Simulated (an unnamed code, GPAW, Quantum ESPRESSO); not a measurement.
# Bands by layer and vacuum level of monolayer T-CdCl2, part 2 of 8

Wanted: the bands by layer, the work function or ionisation potential, and valence spectra of monolayer T-CdCl2. Spin–orbit coupling is left out of the bands unless a step names it.

unnamed code, Quantum ESPRESSO 7.5 and GPAW 26.7.0; DFT, LDA, plane-wave PAW, default files, scalar-relativistic (the session's first sound run).

So far, gap on the k-mesh (eV): step 2 (the crystal that the slab is cut from) 3.26.

### Step 4. Bands by layer

The main run: bands along the zone's path, the projected DOS and the planar potential.

Input file input.yaml:

```yaml
crystal:
  lattice:
    - [3.857618333, 0.0, 0.0]
    - [1.916180433, 3.348375006, 0.0]
    - [0.0, 0.0, 17.8739668439]
  atoms:
    - { symbol: Cl, position: [0.931123543, 0.9739532468, 0.5755260996] }
    - { symbol: Cd, position: [0.597230627, 0.6406939767, 0.5] }
    - { symbol: Cl, position: [0.263337711, 0.3074347065, 0.4244739004] }
kpoints:
  mp_grid: { grid: [8, 8, 1] }
scf:
  occupations: { method: fermi_dirac, width: 0.02 }
  n_extra_bands: 8
hamiltonian:
  xc: lda
  pseudopotentials: { kind: paw }
output:
  forces: true
  write_potential: true
  volumetric_format: []
  efg: { contact_densities: true }
  dos:
    projected: true
    de: 0.05
    e_range: [-30, 12]
    method: { smearing: { sigma: 0.12, scheme: gaussian } }
  eigenstates:
    kpoints:
      - [0.5, 0.0, 0.0]
      - [0.45833333, 0.0, 0.0]
      - [0.41666667, 0.0, 0.0]
      - [0.375, 0.0, 0.0]
      - [0.33333333, 0.0, 0.0]
      - [0.29166667, 0.0, 0.0]
      # [... 38 more points ...]
      - [0.04545455, -0.04545455, 0.0]
      - [0.02272727, -0.02272727, 0.0]
    e_range: [-8.0, 6.0]
    unfold:
      supercell_matrix: [[1, 0, 0], [0, 1, 0], [0, 0, 1]]
      layers:
        axis: 3
        edges: [0.200685, 0.443356, 0.466432, 0.533568, 0.556644, 0.799315]
```

Started as:

```sh
> dft run input.yaml --threads 4 --pin off --max-ram 12288MiB --backend cpu --events-out ev --progress --plain --runs-dir out
```

Numbers of over 12 decimals in the logs are rounded to 6 here.

The log of the run:

```text
[...]
Crystal: 3 atoms, lattice volume = 230.874 Å³
Basis set: ecut = 420 eV, 4539 PW (Γ)
Bands: 25, of which v1, the nominal top of the filled ones, is band 17 counted from 1 (16 counted from 0)
Symmetry: 2 space group operations
[...]
k-points: 34 of 64
[...]
SCF iter   1: F=—  HF=-10209.111782 eV  |F-HF|=—  |Δ(HF+E_count)|=         —  Δρ=4.78e-3  dr2=4.73e-2  ethr=1.77e-3  ⟨swp⟩=9.4  Hψ=5081  notcnv=0  defer=2
[...]
SCF iter   6: F=-10209.095803 eV  HF=-10209.095803 eV  |F-HF|=1.29e-8  |Δ(HF+E_count)|=   1.04e-7  Δρ=7.28e-6  dr2=8.17e-8  ethr=2.94e-10  ⟨swp⟩=17.3  Hψ=6976  notcnv=0
SCF 1 converged in 6 iterations: F = -10209.095803 eV  dr2 = 8.17e-8
[...]
SCF converged after 6 iterations
Free energy (F): -10209.095803 eV
[...]
Internal energy: -10209.095803 eV  (E = F + TS)
E sigma→0 (E₀):  -10209.095803 eV
Fermi energy:    -2.363514 eV
[...]
--- Forces (eV/Å), atoms counted from 1 ---
  atom   1  Cl    -0.00402244     0.00112223     0.08223742
  atom   2  Cd     0.00000000     0.00000000     0.00000000
  atom   3  Cl     0.00402244    -0.00112223    -0.08223742
  max |Σ_I F_I| component: 0.00e0 eV/Å
[...]
atom   1  Cl V_zz =    -5.255029   η = 0.0157   by run symmetry: allowed
            electrostatic potential = -1766.732932 V   contact ρ = 23907.056995 e/Å³
  atom   2  Cd V_zz =    +3.374856   η = 0.0309   by run symmetry: allowed
            electrostatic potential = -7693.593089 V   contact ρ = 1031684.926155 e/Å³
  atom   3  Cl V_zz =    -5.255029   η = 0.0157   by run symmetry: allowed
            electrostatic potential = -1766.732932 V   contact ρ = 23907.056995 e/Å³
--- Band table (eV; the first three rows and the last of 34) ---
  k-point 0: bands = [... 13 lower, -5.0127, -4.9163, -4.3537, -4.3443, -0.4393, 1.5669, 3.4918, 3.5105, ... 4 higher]
  k-point 1: bands = [... 13 lower, -5.1591, -4.8451, -4.6653, -4.3511, -0.0083, 2.0591, 3.4607, 3.6826, ... 4 higher]
  k-point 2: bands = [... 13 lower, -5.5031, -5.2104, -4.6726, -4.3513, 0.6242, 2.5283, 3.7747, 4.1860, ... 4 higher]
  k-point 33: bands = [... 13 lower, -6.0100, -5.5350, -4.4480, -4.3547, 0.4840, 2.6135, 4.9430, 5.3269, ... 4 higher]
```

It took 5.9 s on 4 threads of Arm Neoverse V1, shared host; peak memory 0.61 GiB; 22 s of CPU time.

Numbers from this step:

| Item | Value |
| --- | --- |
| free energy | -10209.0958 eV |
| Fermi energy | -2.364 eV |
| gap on the k-mesh | 3.902 eV |
| upper vacuum level less the lowest empty level (Kohn–Sham affinity) | 4.206 eV |

A(k,E), total over k along the path and E. Zero: valence-band maximum.

Ten even steps from '_' (0.03 eV⁻¹) to '@' (3.37 eV⁻¹), each cell a mean:
```
....::::..____________..::....__..::----::::------::________
----::::--::________----::--------::______________..--..____
__________::--..::--..________________________________::--..
____________..::::______________________________________..::
____________________________________________________________
____________________________________________________________
____________________________________________________________
____________________________________________________________
____________________________________________________________
____________________________________________________________
**++++======**####++======++******++==------------::--==**##
----==++**@@@@@@@@@@%%**++==------==++******++****%%@@@@@@@@
::::--++####%%##%%%%##**==--::::::::....__....--======%%%%##
++****++++--........==++++++++++++====--::--==----****::....
::::::==::__________..----::::::--====**%%**++****--..______
::----....::--------....::==--::::--==++==++==--......::----
--::::----::........------::------::............::----::....
==--::..________________..--============--====--::__________
________________________________________..__________________
____________________________________________________________
____________________________________________________________
==--::______........____..::======----::::::::....____......
```
Columns: k along the path (Å⁻¹) from 0 to 3.50 (not evenly spaced); rows upwards: E (eV) from -5.72 to 5.46.

A(k,E), top over k along the path and E. Zero: valence-band maximum.

Ten even steps from '_' (0.01 eV⁻¹) to '@' (1.14 eV⁻¹), each cell a mean:
```
____....______________......______..::::..::::::::::________
::::....::..________::::..::::::::..______________..::..____
__________..::....::__________________________________::::..
______________::..______________________________________..::
____________________________________________________________
____________________________________________________________
____________________________________________________________
____________________________________________________________
____________________________________________________________
____________________________________________________________
**++++======**####++======++++**++==--------------::--==**##
----==++**@@@@@@@@@@%%++====------==++++++++++++**%%@@@@@@@@
::::--++##%%@@%%%%@@##**==--::::::::....__....--++====%%@@%%
++++**++++--........==++++++++++++====--::--==----****::....
::::::--::__________..::--::::::--====++##**++++**--..______
::----....::::::::::....::--::::::--==========--..__..::::::
--::::----....____..::--::::::----::....____....::--::....__
----::..________________..::------------------::..__________
____________________________________________________________
____________________________________________________________
____________________________________________________________
____________________________________________________________
```
Columns: k along the path (Å⁻¹) from 0 to 3.50 (not evenly spaced); rows upwards: E (eV) from -5.72 to 5.46.

A(k,E), middle over k along the path and E. Zero: valence-band maximum.

Ten even steps from '0' (0.01 eV⁻¹) to '9' (1.25 eV⁻¹), each cell a mean:
```
011100000001110002322223320000
322121000022123321000000012100
000001211200000000000000000121
000000011000000000000000000011
000000000000000000000000000000
000000000000000000000000000000
000000000000000000000000000000
000000000000000000000000000000
000000000000000000000000000000
000000000000000000000000000000
222111232211122222111111111123
112223333332221112223222233333
111222212222111110000001111221
222121000022222221110111132100
101210000001101111233333310000
112001222210121111233221001222
111221100122211211000001122110
322000000000123333222222100000
000000000000000000000000000000
000000000000000000000000000000
110000000000011111111100000000
985212333311368998765654211333
```
Columns: k along the path (Å⁻¹) from 0 to 3.50 (not evenly spaced); rows upwards: E (eV) from -5.72 to 5.46.

Peaks of A(k,E) at the labelled points: for each region the eleven nearest the zero at most, each over 6 % of that point's highest, and the highest may be left out; weight and spread sum the levels within three half widths or 0.3 eV, so near peaks share levels. Peaks of the spectral function, the first 40 of 66 rows:

```csv
point,weight on,E (eV),A (1/eV),weight near the peak,rms spread of levels (eV)
S,total,-3.44,2.272,1,0
S,total,-2.74,2.296,1,0
S,total,-1.64,2.447,2,0.219
S,total,-1.22,2.448,2,0.219
S,total,-0.06,3.858,2,0.052
S,total,4.84,2.138,1,0
S,top,-3.44,0.586,0.256,0
S,top,-2.74,0.73,0.322,0
S,top,-1.64,0.81,0.656,0.219
S,top,-1.22,0.789,0.656,0.219
S,top,-0.04,1.25,0.646,0.051
S,top,4.84,0.538,0.251,0
S,middle,-3.44,0.645,0.285,0
S,middle,-2.76,0.4,0.166,0
S,middle,-1.64,0.33,0.294,0.217
S,middle,-1.2,0.407,0.294,0.217
S,middle,-0.08,0.669,0.34,0.049
S,middle,4.84,0.662,0.31,0
Γ,total,-2.56,2.181,1,0
Γ,total,-0.64,6.021,3,0.049
Γ,total,0,4.586,2,0.005
Γ,total,3.9,2.154,1,0
Γ,top,-2.56,0.567,0.259,0
Γ,top,-0.66,2.114,1.043,0.047
Γ,top,0,1.602,0.701,0.005
Γ,top,3.9,0.522,0.241,0
Γ,middle,-2.56,0.631,0.292,0
Γ,middle,-0.6,0.611,0.298,0.051
Γ,middle,0,0.688,0.305,0.005
Γ,middle,3.9,0.54,0.253,0
N,total,-3.42,2.271,1,0
N,total,-2.76,2.302,1,0
N,total,-1.66,2.417,1,0
N,total,-1.2,2.424,1,0
N,total,-0.06,3.942,2,0.047
N,total,4.82,2.136,1,0
N,top,-3.42,0.586,0.256,0
N,top,-2.76,0.731,0.322,0
N,top,-1.66,0.8,0.334,0
N,top,-1.2,0.78,0.322,0
```

The DOS has structure finer than the step of the table below, so its rows give means over 1 eV, whole bins alone (the curve runs from -15.4 to 9.45 eV). Peaks (eV: height): total -13.0: 10.2, -5.9: 19.6, -0.1: 10.5, 9.3: 5.35; Cl 3p -3.4: 2.37, -1.2: 4.30, -0.1: 9.78; Cd 4d -5.9: 18.8; Cl 3s -13.0: 9.77; Cd 5s -13.4: 0.283, -3.4: 1.07, 4.4: 0.502, 5.2: 1.83.

* holds the states left over by the projection beside any projected weight of its own. Table of DOS by E, zero at the valence-band maximum; means over each step; values in states/eV/cell:

```csv
E (eV),total,Cl 3p,Cd 4d,Cl 3s,Cd 5s,Cd 5p*
-14,0.276,0.00226,5.4e-4,0.226,0.0463,5.0e-5
-13,3.72,0.0169,0.0838,3.51,0.106,0.00110
-12,0,0,0,0,0,0
-11,0,0,0,0,0,0
-10,0,0,0,0,0,0
-9,0,0,0,0,0,0
-8,0,0,0,0,0,0
-7,0.438,0.0374,0.399,0.00104,2.3e-4,8.6e-4
-6,9.56,0.428,9.03,0.0790,0.0152,0.0118
-5,4.9e-4,1.4e-5,4.6e-4,1.5e-5,0,0
-4,0.295,0.190,0.0120,0.00373,0.0872,0.00173
-3,2.11,1.51,0.0811,0.0756,0.422,0.0269
-2,2.64,2.47,0.0748,0.00965,0.00609,0.0828
-1,2.85,2.73,0.0530,0.00454,0.00258,0.0589
0,4.10,3.83,0.256,0.00206,0.00108,0.0177
1,0,0,0,0,0,0
2,0,0,0,0,0,0
3,0,0,0,0,0,0
4,0.206,0.0508,3.6e-4,0.0229,0.128,0.00486
5,1.70,0.501,0.00162,0.0514,0.998,0.149
6,0.277,0.0304,8.3e-5,8.9e-4,0.0563,0.189
7,1.35,0.0233,2.7e-4,0.00390,0.0263,1.30
8,2.07,0.0265,4.4e-4,0.00156,0.0113,2.03
```

This run's widths, added to any smearing of the DOS itself: Gaussian 0.1 eV, Lorentzian 0.1 eV. Table of intensity by binding energy, zero at the valence-band maximum; values in % of the maximum within 13 eV:

```csv
binding energy (eV),21.2 eV,150 eV,900 eV,1486.7 eV,8047.8 eV
-1,0.840,0.845,0.125,0.109,0.0695
0,67.7,67.6,8.89,7.48,4.04
1,38.3,38.4,4.12,3.33,1.85
2,29.6,29.7,3.47,2.87,1.76
3,13.1,14.7,2.20,2.13,4.71
4,1.01,1.07,0.378,0.369,0.443
5,0.503,0.470,0.955,0.952,0.661
6,26.8,21.0,96.0,96.0,63.1
7,0.636,0.550,1.67,1.67,1.11
8,0.150,0.163,0.316,0.316,0.236
9,0.0793,0.121,0.143,0.145,0.137
10,0.0522,0.133,0.0947,0.0998,0.137
11,0.0379,0.223,0.0957,0.108,0.227
12,-,0.756,0.225,0.274,0.784
13,-,92.9,24.7,31.0,96.6
14,-,1.42,0.383,0.479,1.52
15,-,0.250,0.0761,0.0918,0.258
```

Maxima picked by a test of local sharpness, so broad peaks and shoulders can be missing; peaks within 0.45 eV of a curve's cut are left out. Valence peaks, by row:

```csv
photon energy (eV),binding energy (eV),height (% of the maximum within 13 eV),main shell,its share (%)
21.2,6.273,25.1,Cd 4d,61.72
21.2,6.023,27.99,Cd 4d,77.45
21.2,3.423,24.09,Cl 3p,98.91
21.2,2.523,27.31,Cl 3p,99.39
21.2,2.073,31.73,Cl 3p,99.31
21.2,1.623,41.2,Cl 3p,99.56
21.2,1.223,48.03,Cl 3p,99.64
21.2,0.1726,100,Cl 3p,99.2
150,13.02,100.3,Cl 3s,99.27
150,6.273,20.32,Cd 4d,47.93
150,6.023,21.9,Cd 4d,62.25
150,3.423,26.33,Cl 3p,90.71
150,2.523,28.07,Cl 3p,96.92
150,2.073,31.89,Cl 3p,99.04
150,1.623,41.3,Cl 3p,99.55
150,1.223,48.18,Cl 3p,99.57
150,0.1726,100,Cl 3p,99.43
900,13.02,26.7,Cl 3s,94.23
900,6.023,100,Cd 4d,98.9
900,3.423,4.169,Cl 3p,54.14
900,1.623,4.434,Cl 3p,87.65
900,1.223,5.065,Cl 3p,89.52
900,0.1726,12.96,Cl 3p,72.51
1487,13.02,33.45,Cl 3s,95.32
1487,6.023,100,Cd 4d,98.89
1487,3.423,4.048,Cl 3p,43.33
1487,1.223,4.075,Cl 3p,86.47
1487,0.1726,10.88,Cl 3p,67.15
8048,13.02,104.3,Cl 3s,98.37
8048,5.973,65.73,Cd 4d,96.17
8048,3.423,9.842,Cd 5s,76.31
8048,0.1726,5.876,Cl 3p,59.08
```

From the valence-band maximum. Planar mean, electrostatic potential against z:

```csv
z (Å),"planar mean, electrostatic potential (eV)"
0.0,8.11
0.5,8.11
1.0,8.11
1.5,8.11
2.0,8.11
2.5,8.11
3.0,8.11
3.5,8.11
4.0,8.11
4.5,8.11
5.0,8.10
5.5,8.08
6.0,7.93
6.5,7.13
7.0,2.98
7.5,-2.34
8.0,-2.43
8.5,-1.80
9.0,-2.67
9.5,-1.68
10.0,-2.71
10.5,-1.47
11.0,4.60
11.5,7.48
12.0,7.99
12.5,8.09
13.0,8.10
13.5,8.11
14.0,8.11
14.5,8.11
15.0,8.11
15.5,8.11
16.0,8.11
16.5,8.11
17.0,8.11
17.5,8.11
```

The intensity has structure finer than the step of the table below, so its rows give means over 1 eV, whole bins alone (the curve runs from -15.4 to 1.45 eV). Peaks (eV: height): Cl K-beta -0.2: 99.9; Cl K-beta, E along x -0.2: 84.8; Cl K-beta, E along y -0.2: 85.1; Cl K-beta, E along z -0.2: 130; Cl L2,3 -13.0: 99.8.

Shapes are the site's partial DOS without matrix elements, which overweights lines from ligand s bands. Intensity against emission energy less the core level's binding energy, zero at the valence-band maximum; means over each step; values in % of the unpolarised maximum:

```csv
emission energy less the core level's binding energy (eV),Cl K-beta,"Cl K-beta, E along x","Cl K-beta, E along y","Cl K-beta, E along z","Cl L2,3"
-14,0.365,0.276,0.275,0.544,9.41
-13,0.573,0.383,0.382,0.956,65.6
-12,0.390,0.362,0.362,0.446,2.75
-11,0.435,0.438,0.438,0.428,0.284
-10,0.558,0.574,0.574,0.527,0.123
-9,0.781,0.816,0.815,0.711,0.0709
-8,1.31,1.41,1.41,1.11,0.0512
-7,4.50,5.20,5.18,3.13,0.170
-6,9.02,9.67,9.65,7.75,1.47
-5,4.93,5.25,5.24,4.29,0.111
-4,14.6,17.0,17.0,9.74,0.220
-3,40.2,42.3,42.2,36.1,1.35
-2,65.6,70.2,70.2,56.6,0.324
-1,82.1,80.5,80.7,85.1,0.112
0,77.2,66.8,66.8,98.0,0.0503
```

Window up to 9.5 eV. Shell moments, by row:

```csv
element,shell,occupied states an atom,centre of occupied part (eV),rms width of occupied part (eV),centre up to the window's top (eV),rms width up to the window's top (eV)
Cl,3s,1.956,-12.71,1.874,-12.34,3.123
Cl,3p,5.602,-1.494,1.512,-1.1,2.199
Cd,5s,0.686,-5.534,4.218,1.294,5.721
Cd,5p*,0.2017,-2.028,1.577,8.068,1.956
Cd,4d,9.988,-5.936,1.291,-5.932,1.311
```

Shapes are the site's partial DOS without matrix elements, which overweights lines from ligand s bands. Emission peaks, by row:

```csv
line,energy (eV),height (%)
Cl K-beta,-6.223,10.97
Cl K-beta,-1.223,81.06
Cl K-beta,-0.2726,100
"Cl K-beta, E along x",-6.273,12.1
"Cl K-beta, E along x",-1.373,84.37
"Cl K-beta, E along x",-0.2726,84.84
"Cl K-beta, E along y",-6.273,12.06
"Cl K-beta, E along y",-1.373,84.4
"Cl K-beta, E along y",-0.2726,85.12
"Cl K-beta, E along z",-6.073,9.168
"Cl K-beta, E along z",-0.2726,130
"Cl L2,3",-13.07,100
```

(Part 2 of 8 ends here.)

[Logs are printed without paths, hosts, clocks, repeated set-up lines and the standing remarks that a program may print on its own settings, such as how far it seeks lower states.]

[Hosts, paths, dates, database ids (printed as entryN), source tags and the programs' standing remarks are cut or masked in the printed files.]

[Maps of the electrostatic potential energy from the unnamed code leave out the sawtooth potential of an applied field or a dipole correction, so their vacuum need not be flat; work functions include it.]
